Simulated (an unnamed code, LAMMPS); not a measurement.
# How settings change the result for glassy 77SiO2-12Na2O-12MgO (mol %) (75 atoms)

One fixed geometry of glassy 77SiO2-12Na2O-12MgO (mol %) (75 atoms) is solved on a ladder of settings. A setting counts as converged where the r.m.s. difference of forces stays under 1 % of the r.m.s. force.

Calculated with the unnamed code; Kohn-Sham DFT, PBE, PAW (set soft_2), plane waves.

## 1. Starting point

The cell holds 75 atoms: 20 Si, 6 Na, 3 Mg and 46 O. Its edges and angles: a = 10.029 Å, b = 10.029 Å, c = 10.029 Å, α = 90.0°, β = 90.0°, γ = 90.0°. 75 atoms (20 Si, 6 Na, 3 Mg, 46 O) placed at random at 2.35 g/cm³, melted at 4000 K for 10 ps at fixed volume with the Morse and Coulomb pair potential with partial charges (Pedone, Malavasi, Menziani, Cormack and Segre, J. Phys. Chem. B 110, 11780 (2006)). Quenched from 4000 K to 300 K at 200 K/ps and fixed volume, held 10 ps at zero pressure, then minimised at fixed cell.

Limits known from the start: The quench rate of 200 K/ps is many orders above laboratory rates, so the cell is likely richer in defects and strain than a real sample. The network of bonds at the start is that of the classical potential that made the cell, and needn't be the one that DFT or experiment would give. Only the Γ point is sampled in the main run, in a cell whose shortest periodic width is 10 Å.

## 2. How the cell was made

A classical potential supplies the starting structure, since it reaches far longer times than DFT.

This step: classical MD, Morse and Coulomb pair potential with partial charges (Pedone, Malavasi, Menziani, Cormack and Segre, J. Phys. Chem. B 110, 11780 (2006)) (LAMMPS 22 Jul 2025 - Update 4).

in.lmp

```
# melt-quench of Si20Na6Mg3O46
units metal
atom_style charge
boundary p p p
region box block 0 10.2079 0 10.2079 0 10.2079
create_box 4 box
mass 1 28.0850   # Si
mass 2 22.9898   # Na
mass 3 24.3050   # Mg
mass 4 15.9990   # O
create_atoms 1 random 20 42652 NULL overlap 1.5 maxtry 2000
create_atoms 2 random 6 42659 NULL overlap 1.5 maxtry 2000
create_atoms 3 random 3 42666 NULL overlap 1.5 maxtry 2000
create_atoms 4 random 46 42673 NULL overlap 1.5 maxtry 2000
pair_style hybrid/overlay pedone 5.5 coul/long 8.0
pair_coeff * * coul/long
pair_coeff 1 4 pedone 0.340554 2.006700 2.100000 1   # Si-O
pair_coeff 2 4 pedone 0.023363 1.763867 3.006315 5   # Na-O
pair_coeff 3 4 pedone 0.038908 2.281000 2.586153 5   # Mg-O
pair_coeff 4 4 pedone 0.042395 1.379316 3.618701 22   # O-O
set type 1 charge 2.4
set type 2 charge 0.6
set type 3 charge 1.2
set type 4 charge -1.2
kspace_style pppm 1.0e-4
neigh_modify delay 0 every 1 check yes
thermo_style custom step time temp pe press density
thermo_modify norm yes
timestep 0.002
thermo 100
min_style cg
minimize 1e-4 1e-4 200 2000
reset_timestep 0
velocity all create 4000 42653 mom yes dist gaussian
# [... 14 lines left out ...]
thermo 1666
fix md all npt temp 300 300 0.2 iso 0 0 2
run 5000 post no
unfix md
thermo 100
min_style cg
minimize 0 1e-3 2000 20000
write_dump all custom glass.dump id type xs ys zs modify sort id
```

Launch:

```console
> lmp -in in.lmp -log none -nocite
```

Numbers of over 12 decimals in the logs are rounded to 6 here.

The log of the run:

```text
LAMMPS (22 Jul 2025 - Update 4)
Created orthogonal box = (0 0 0) to (10.2079 10.2079 10.2079)
Created 20 atoms
Created 6 atoms
Created 3 atoms
Created 46 atoms
PPPM initialization ...
  G vector (1/distance) = 0.38837901
  grid = 12 12 12
  estimated relative force accuracy = 4.2676458e-05
   Step          Time           Temp          PotEng         Press         Density
         0   0              0             -2.835397       607322.82      2.354981
       100   0.2            0             -15.098178     -20443.317      2.354981
       106   0.212          0             -15.108656     -21402.467      2.354981
106 steps with 75 atoms
Minimization stats:
  Stopping criterion = energy tolerance
  Energy initial, next-to-last, final =
     -2.83539695026925  -15.1072259658052  -15.1086558607947
  Force two-norm initial, final = 288.92438 1.687037
  Iterations, force evaluations = 106 143
[... 12 lines left out ...]
[... 2 lines left out ...]
5000 steps with 75 atoms
   Step          Time           Temp          PotEng         Press         Density
[... 12 lines left out ...]
9250 steps with 75 atoms
   Step          Time           Temp          PotEng         Press         Density
[... 3 lines left out ...]
     19992   39.984         326.51729     -15.272032      6730.2061      2.5324379
     20250   40.5           246.65414     -15.269504     -2142.2175      2.4830953
5000 steps with 75 atoms
   Step          Time           Temp          PotEng         Press         Density
     20250   40.5           246.65414     -15.269506     -2143.6094      2.4830953
     20267   40.534         246.65414     -15.307432     -4443.4464      2.4830953
17 steps with 75 atoms
Minimization stats:
  Stopping criterion = linesearch alpha is zero
  Energy initial, next-to-last, final =
     -15.2695055772551  -15.3074316997133  -15.3074316997133
  Force two-norm initial, final = 11.522802 0.49475915
  Iterations, force evaluations = 17 67
```

## 3. Plane-wave single point

This run is the reference for what follows, at a cutoff of 420 eV.

input.yaml

```yaml
crystal:
  lattice:
    - [10.02923, 0.0, 0.0]
    - [0.0, 10.02923, 0.0]
    - [0.0, 0.0, 10.02923]
  atoms:
    - { symbol: Si, position: [0.29953, 0.61009, 0.68158] }
    - { symbol: Si, position: [0.0097, 0.51213, 0.41607] }
    - { symbol: Si, position: [0.73242, 0.92126, 0.09579] }
    - { symbol: Si, position: [0.50072, 0.13081, 0.13069] }
    - { symbol: Si, position: [0.97018, 0.2118, 0.0561] }
    - { symbol: Si, position: [0.7871, 0.51086, 0.87157] }
    - { symbol: Si, position: [0.37391, 0.82856, 0.46957] }
    - { symbol: Si, position: [0.2826, 0.38904, 0.46947] }
    - { symbol: Si, position: [0.39065, 0.09338, 0.84471] }
    - { symbol: Si, position: [0.9605, 0.5012, 0.12338] }
    - { symbol: Si, position: [0.49809, 0.51335, 0.88093] }
    - { symbol: Si, position: [0.54257, 0.40672, 0.28904] }
    - { symbol: Si, position: [0.70933, 0.2244, 0.45499] }
    - { symbol: Si, position: [0.84047, 0.81592, 0.82458] }
    - { symbol: Si, position: [0.55592, 0.68276, 0.12866] }
    - { symbol: Si, position: [0.4289, 0.12518, 0.55165] }
    - { symbol: Si, position: [0.31413, 0.88845, 0.18507] }
    - { symbol: Si, position: [0.91226, 0.32407, 0.65388] }
    - { symbol: Si, position: [0.09614, 0.10844, 0.78573] }
    - { symbol: Si, position: [0.93182, 0.05203, 0.29685] }
    - { symbol: Na, position: [0.65774, 0.60378, 0.49209] }
    - { symbol: Na, position: [0.67982, 0.20068, 0.85818] }
    - { symbol: Na, position: [0.5427, 0.80322, 0.78887] }
    - { symbol: Na, position: [0.26715, 0.51923, 0.135] }
    - { symbol: Na, position: [0.17109, 0.41704, 0.87363] }
    - { symbol: Na, position: [0.728, 0.89258, 0.47933] }
    - { symbol: Mg, position: [0.18023, 0.83159, 0.87634] }
    - { symbol: Mg, position: [0.02017, 0.80883, 0.10256] }
    - { symbol: Mg, position: [0.02333, 0.85085, 0.56242] }
    - { symbol: O, position: [0.78049, 0.6612, 0.81216] }
    - { symbol: O, position: [0.00973, 0.14921, 0.19997] }
    - { symbol: O, position: [0.54522, 0.637, 0.97535] }
    - { symbol: O, position: [0.15623, 0.43924, 0.38501] }
    - { symbol: O, position: [0.87082, 0.94517, 0.17661] }
    - { symbol: O, position: [0.06191, 0.61929, 0.12317] }
    - { symbol: O, position: [0.02227, 0.12649, 0.93009] }
    - { symbol: O, position: [0.56865, 0.14886, 0.47354] }
    - { symbol: O, position: [0.66322, 0.3664, 0.38945] }
    - { symbol: O, position: [0.62672, 0.02949, 0.13982] }
    - { symbol: O, position: [0.52369, 0.78172, 0.44335] }
    - { symbol: O, position: [0.99612, 0.96914, 0.40695] }
    - { symbol: O, position: [0.24557, 0.15782, 0.82338] }
    - { symbol: O, position: [0.38358, 0.44028, 0.94952] }
    - { symbol: O, position: [0.95291, 0.41604, 0.53263] }
    - { symbol: O, position: [0.42676, 0.77532, 0.14672] }
    - { symbol: O, position: [0.28574, 0.8414, 0.33622] }
    - { symbol: O, position: [0.80857, 0.13655, 0.36671] }
    - { symbol: O, position: [0.26576, 0.47123, 0.60692] }
    - { symbol: O, position: [0.2073, 0.64853, 0.79823] }
    - { symbol: O, position: [0.32083, 0.23671, 0.50713] }
    - { symbol: O, position: [0.47023, 0.14331, 0.9733] }
    - { symbol: O, position: [0.92417, 0.48797, 0.27947] }
    - { symbol: O, position: [0.37612, 0.9366, 0.85339] }
    - { symbol: O, position: [0.97124, 0.80759, 0.90963] }
    - { symbol: O, position: [0.31051, 0.726, 0.57391] }
    - { symbol: O, position: [0.38192, 0.97768, 0.52949] }
    - { symbol: O, position: [0.7433, 0.90263, 0.93416] }
    - { symbol: O, position: [0.02872, 0.36505, 0.06211] }
    - { symbol: O, position: [0.19633, 0.88632, 0.08446] }
    - { symbol: O, position: [0.81602, 0.22246, 0.04047] }
    - { symbol: O, position: [0.5609, 0.54429, 0.21107] }
    - { symbol: O, position: [0.83848, 0.87214, 0.68024] }
    - { symbol: O, position: [0.51655, 0.27343, 0.202] }
    - { symbol: O, position: [0.83866, 0.52633, 0.02142] }
    - { symbol: O, position: [0.45043, 0.58098, 0.74129] }
    - { symbol: O, position: [0.6407, 0.44186, 0.85737] }
    - { symbol: O, position: [0.41366, 0.43356, 0.38491] }
    - { symbol: O, position: [0.46797, 0.13856, 0.70876] }
    - { symbol: O, position: [0.68238, 0.77641, 0.14706] }
    - { symbol: O, position: [0.3823, 0.0366, 0.19078] }
    - { symbol: O, position: [0.10763, 0.96611, 0.72405] }
    - { symbol: O, position: [0.88261, 0.41772, 0.78176] }
    - { symbol: O, position: [0.01168, 0.65772, 0.47011] }
    - { symbol: O, position: [0.77728, 0.25157, 0.5995] }
    - { symbol: O, position: [0.02147, 0.21684, 0.69295] }
kpoints:
  mp_grid: { grid: [1, 1, 1] }
hamiltonian:
  xc: pbe
scf:
  occupations: { method: fixed }
output:
  forces: true
  stress: true
  populations: intrinsic
  dos:
    method: { smearing: { sigma: 0.1 } }
    de: 0.1
    projected: { site_lists: { Mg: [Mg], Na: [Na], O: [O], Si: [Si] } }
  eigenvalues: true
  write_density: true
  write_potential: true
  volumetric_format: npy
```

Launch:

```console
> dft run input.yaml --threads 4 --pin off --max-ram 8192MiB --backend cpu --events-out ev --progress --plain --runs-dir out
```

The log of the run:

```text
Engine: dft, aarch64-unknown-linux-gnu
Pseudopotentials: kind: paw
Pseudopotential: Si, paw, valence charge 4, recommended cutoff 420 eV (normal), Si.paw
Pseudopotential: Na, paw, valence charge 9, recommended cutoff 420 eV (normal), Na.paw
Pseudopotential: Mg, paw, valence charge 10, recommended cutoff 420 eV (normal), Mg.paw
Pseudopotential: O, paw, valence charge 6, recommended cutoff 420 eV (normal), O.paw
[... 5 lines on functional and potentials left out ...]
Crystal: 75 atoms, lattice volume = 1008.795 Å³
Basis set: ecut = 420 eV, 19597 PW (Γ), exchange–correlation on 144×144×144 points (8 copies of the dense FFT grid, shifted against one another)
Bands: 295, of which v1, the nominal top of the filled ones, is band 220 counted from 1 (219 counted from 0)
Symmetry: 1 space group operations
Space group: P1 (ITA 1), of the structure as read, at distance tolerance 1.0e-4 Å
k-points: 1
[... 9 lines on functional and potentials left out ...]
Initial density: superposition of atomic densities (neutral atoms: chi_scale 0, normalization atom), corrected by the library's trained network
Initial wavefunctions: pseudopotential atomic-orbital guess
Functional: x = pbe(κ = 0.804, μ = 0.219515), c = pbe(β = 0.066725)
SCF iter   1: F=—  HF=-53585.584465 eV  |F-HF|=—  |Δ(HF+E_count)|=         —  Δρ=1.94e-3  dr2=4.18e-2  ethr=1.77e-3  ⟨swp⟩=4.0  Hψ=1129  notcnv=0  defer=72
preconditioner: auto → Resta (q_TF=auto, 2.376 Å⁻¹)  ε∞=2.8  [insulator: Δε(μ)=2.965 eV  Ē_g=17.341 eV  n_scr=250 (ndim 8)  ℏωp=23.5 eV  f_vac=0.160  ε∞_Penn≈2.8]
SCF iter   2: F=—  HF=-53585.583582 eV  |F-HF|=—  |Δ(HF+E_count)|=   8.83e-4  Δρ=1.02e-3  dr2=9.67e-3  ethr=9.50e-6  ⟨swp⟩=2.0  Hψ=553  notcnv=0  defer=73
SCF iter   3: F=—  HF=-53585.586624 eV  |F-HF|=—  |Δ(HF+E_count)|=   3.04e-3  Δρ=4.62e-4  dr2=2.81e-3  ethr=2.20e-6  ⟨swp⟩=2.0  Hψ=372  notcnv=0  defer=73
SCF iter   4: F=—  HF=-53585.586979 eV  |F-HF|=—  |Δ(HF+E_count)|=   3.54e-4  Δρ=1.37e-4  dr2=2.28e-4  ethr=6.40e-7  ⟨swp⟩=2.0  Hψ=372  notcnv=0  defer=73
SCF iter   5: F=—  HF=-53585.587021 eV  |F-HF|=—  |Δ(HF+E_count)|=   4.23e-5  Δρ=7.28e-5  dr2=5.08e-5  ethr=5.19e-8  ⟨swp⟩=2.0  Hψ=438  notcnv=0  defer=72
SCF iter   6: F=—  HF=-53585.588795 eV  |F-HF|=—  |Δ(HF+E_count)|=   1.77e-3  Δρ=2.31e-5  dr2=4.25e-6  ethr=1.15e-8  ⟨swp⟩=2.0  Hψ=487  notcnv=0  defer=68
SCF iter   7: F=—  HF=-53585.588797 eV  |F-HF|=—  |Δ(HF+E_count)|=   1.85e-6  Δρ=8.82e-6  dr2=7.64e-7  ethr=9.66e-10  ⟨swp⟩=2.0  Hψ=447  notcnv=0  defer=68
SCF iter   8: F=—  HF=-53585.588797 eV  |F-HF|=—  |Δ(HF+E_count)|=   6.69e-7  Δρ=3.80e-6  dr2=1.34e-7  ethr=1.74e-10  ⟨swp⟩=2.0  Hψ=371  notcnv=0  defer=69
SCF iter   9: F=-53585.588797 eV  HF=-53585.588797 eV  |F-HF|=6.40e-9  |Δ(HF+E_count)|=   6.00e-8  Δρ=1.62e-6  dr2=2.36e-8  ethr=2.27e-11  ⟨swp⟩=24.0  Hψ=2604  notcnv=0
SCF 1 converged in 9 iterations: F = -53585.588797 eV  dr2 = 2.36e-8
  greatest PAW one-centre occupation: 1.000 electrons in one spin orbital (limit 2), on the Mg atom at site 27 (counted from 0), in its partial waves of l = 0
SCF converged after 9 iterations
Free energy (F): -53585.588797 eV
Harris-Foulkes:  -53585.588797 eV  (|F-HF|=6.40e-9)
Internal energy: -53585.588797 eV  (E = F + TS)
E sigma→0 (E₀):  -53585.588797 eV
Fermi energy:    4.195959 eV
--- Per-component energies (eV) ---
  E_band       = -3825.179261
  E_kinetic    = 10093.410182
  E_local      = -36727.773236  (includes V_loc(G=0)·N_el)
  E_nonlocal   = 3677.039414
  E_hartree    = 13474.429877
  E_xc         = -4867.518870
  E_vxc        = -5743.435291  (∫ρ·V_xc dr)
  E_paw        = -20033.417704  (= ΣΔE_a)
  E_vpaw       = -2073.400434  (= ΣTr[D̂ρ^β])
  E_aug_tail   = 0.118100  (compensation charges beyond the density's cutoff)
  E_ewald      = -19201.876561
  E_smearing   = -0.000000  (= −TS)
  E_closure    = 0.000000  (closes the sum)
  Σ components = -53585.588797   (vs F -53585.588797, Δ=0.00e0)
--- Forces (eV/Å), atoms counted from 1 ---
  atom   1  Si     1.23291897    -0.58597992    -0.21238791
  atom   2  Si     0.64499545    -0.21165882    -0.13826010
  atom   3  Si    -0.49529663    -0.01354040    -1.08776478
  atom   4  Si    -0.55275864    -1.81412612    -0.21235151
  atom   5  Si    -2.03110326     0.37949505    -0.35164585
  atom   6  Si    -0.16890074     0.72088878     0.17349015
  atom   7  Si     2.41788182    -0.27092204    -0.82871099
  atom   8  Si     0.56607457     0.41604299     0.47786904
  atom   9  Si    -1.27812830    -1.96445769    -0.55390918
  atom  10  Si     0.00444546    -0.92104308    -0.27757696
  atom  11  Si    -0.37922307     0.82447808     0.41722223
  atom  12  Si    -0.96328764    -1.28625958     0.47754537
  atom  13  Si    -0.04836952     0.14059972    -0.04721359
  atom  14  Si    -0.19225031    -0.63036455     1.95050216
[...]
atom  74  O     -0.77668954    -0.39684736     0.78978000
  atom  75  O      0.41615998     0.25334114    -0.69265257
  max |Σ_I F_I| component: 5.04e-5 eV/Å
--- Stress (GPa, compression-positive) ---
        7.376176       1.789239      -1.065055
        1.789242       4.351373      -2.028821
       -1.065056      -2.028823       4.620609
  P = ⅓ Tr σ = 5.4494 GPa (54.494 kbar)
--- Band table (eV) ---
  k-point 0: bands = ["-70.4702", "-70.0604", "-69.7262", "-47.8643", [... 279 levels ...], "13.5775", "13.6119", "13.6781", "13.7310", "13.7595", "13.8456", "13.8899", "13.9908", "14.0499", "14.1109", "14.2234", "14.2317"]
--- intrinsic populations: 75 sites ---
  site symbol       q [e]
     0     Si      2.3150
     1     Si      2.2987
     2     Si      2.2671
[...]
74      O      6.8921
  spilling = -0.000000 (of n_electrons = 440.000000)
```

Elapsed: 10 s, on 4 threads of Arm Neoverse V2, shared host; peak memory 1.2 GiB.

The run gave:

```yaml
free_energy: -53585.5888 eV
free_energy_per_atom: -714.4745 eV/atom
scf_cycles: 9
pressure: 5.449 GPa
r_m_s_force_component: 0.8918 eV/Å
longest_force: 2.941 eV/Å
fermi_energy: 4.196 eV
spacing_of_highest_filled_and_lowest_empty_level: 2.869 eV
```

The r.m.s. force component of 0.89 eV/Å and the pressure of 5.4 GPa set the scale for the differences below.

## 4. Cutoff 500 eV

A higher cutoff tests whether the basis of the reference is converged. It goes from 420 to 500 eV.

input.yaml, the sections that differ from step 3:

```yaml
output:
  forces: true
  stress: true
  populations: true
  dos:
    method: { smearing: { sigma: 0.08 } }
    de: 0.1
    projected: { site_lists: { Mg: [Mg], Na: [Na], O: [O], Si: [Si] } }
  eigenvalues: true
basis:
  ecutwfc: "500 eV"
# crystal, kpoints, hamiltonian, scf: as in step 3
```

The log of the run:

```text
[...]
Crystal: 75 atoms, lattice volume = 1008.795 Å³
Basis set: ecut = 500 eV, 25677 PW (Γ), exchange–correlation on 150×150×150 points (8 copies of the dense FFT grid, shifted against one another)
Bands: 295, of which v1, the nominal top of the filled ones, is band 220 counted from 1 (219 counted from 0)
Symmetry: 1 space group operations
[...]
k-points: 1
[...]
SCF iter   1: F=—  HF=-53585.842465 eV  |F-HF|=—  |Δ(HF+E_count)|=         —  Δρ=2.10e-3  dr2=4.21e-2  ethr=1.77e-3  ⟨swp⟩=4.0  Hψ=1129  notcnv=0  defer=72
[...]
SCF iter   8: F=—  HF=-53585.841096 eV  |F-HF|=—  |Δ(HF+E_count)|=   6.90e-7  Δρ=3.88e-6  dr2=1.39e-7  ethr=1.77e-10  ⟨swp⟩=2.0  Hψ=435  notcnv=0  defer=69
SCF iter   9: F=-53585.841096 eV  HF=-53585.841096 eV  |F-HF|=6.80e-9  |Δ(HF+E_count)|=   6.36e-8  Δρ=1.66e-6  dr2=2.43e-8  ethr=2.27e-11  ⟨swp⟩=19.0  Hψ=1766  notcnv=0
SCF 1 converged in 9 iterations: F = -53585.841096 eV  dr2 = 2.43e-8
[...]
SCF converged after 9 iterations
Free energy (F): -53585.841096 eV
[...]
Internal energy: -53585.841096 eV  (E = F + TS)
E sigma→0 (E₀):  -53585.841096 eV
Fermi energy:    4.196194 eV
[...]
Σ components = -53585.841096   (vs F -53585.841096, Δ=0.00e0)
--- Forces (eV/Å), atoms counted from 1 ---
  atom   1  Si     1.23235580    -0.58551145    -0.21212448
  atom   2  Si     0.64469762    -0.21107462    -0.13828124
  atom   3  Si    -0.49514436    -0.01301109    -1.08786080
  atom   4  Si    -0.55260693    -1.81369336    -0.21202288
[...]
atom  75  O      0.41625142     0.25336584    -0.69348521
  max |Σ_I F_I| component: 4.52e-5 eV/Å
--- Stress (GPa, compression-positive) ---
        7.393538       1.788485      -1.065417
        1.788488       4.367000      -2.028497
       -1.065418      -2.028499       4.638067
  P = ⅓ Tr σ = 5.4662 GPa (54.662 kbar)
--- Band table (eV) ---
[...]
--- Löwdin populations: 75 sites ---
  site symbol       q [e]
     0     Si      2.2997
     1     Si      2.2817
     2     Si      2.2514
[...]
74      O      6.7955
  spilling = 0.011383 (of n_electrons = 440.000000)
```

Run time: 12 s. Hardware: 4 threads; peak memory 1.4 GiB; 46 s of CPU time.

Forces differ from the reference by 0.51 meV/Å r.m.s., 0.057 % of their size, well within a tolerance of 1 %; the energy by -3.4 meV/atom.

(Part 1 of 3 ends here.)

[Logs are printed without paths, hosts, clocks, repeated set-up lines and the standing remarks that a program may print on its own settings, such as how far it seeks lower states.]

[Hosts, paths, dates, database ids (printed as entryN), source tags and the programs' standing remarks are cut or masked in the printed files.]
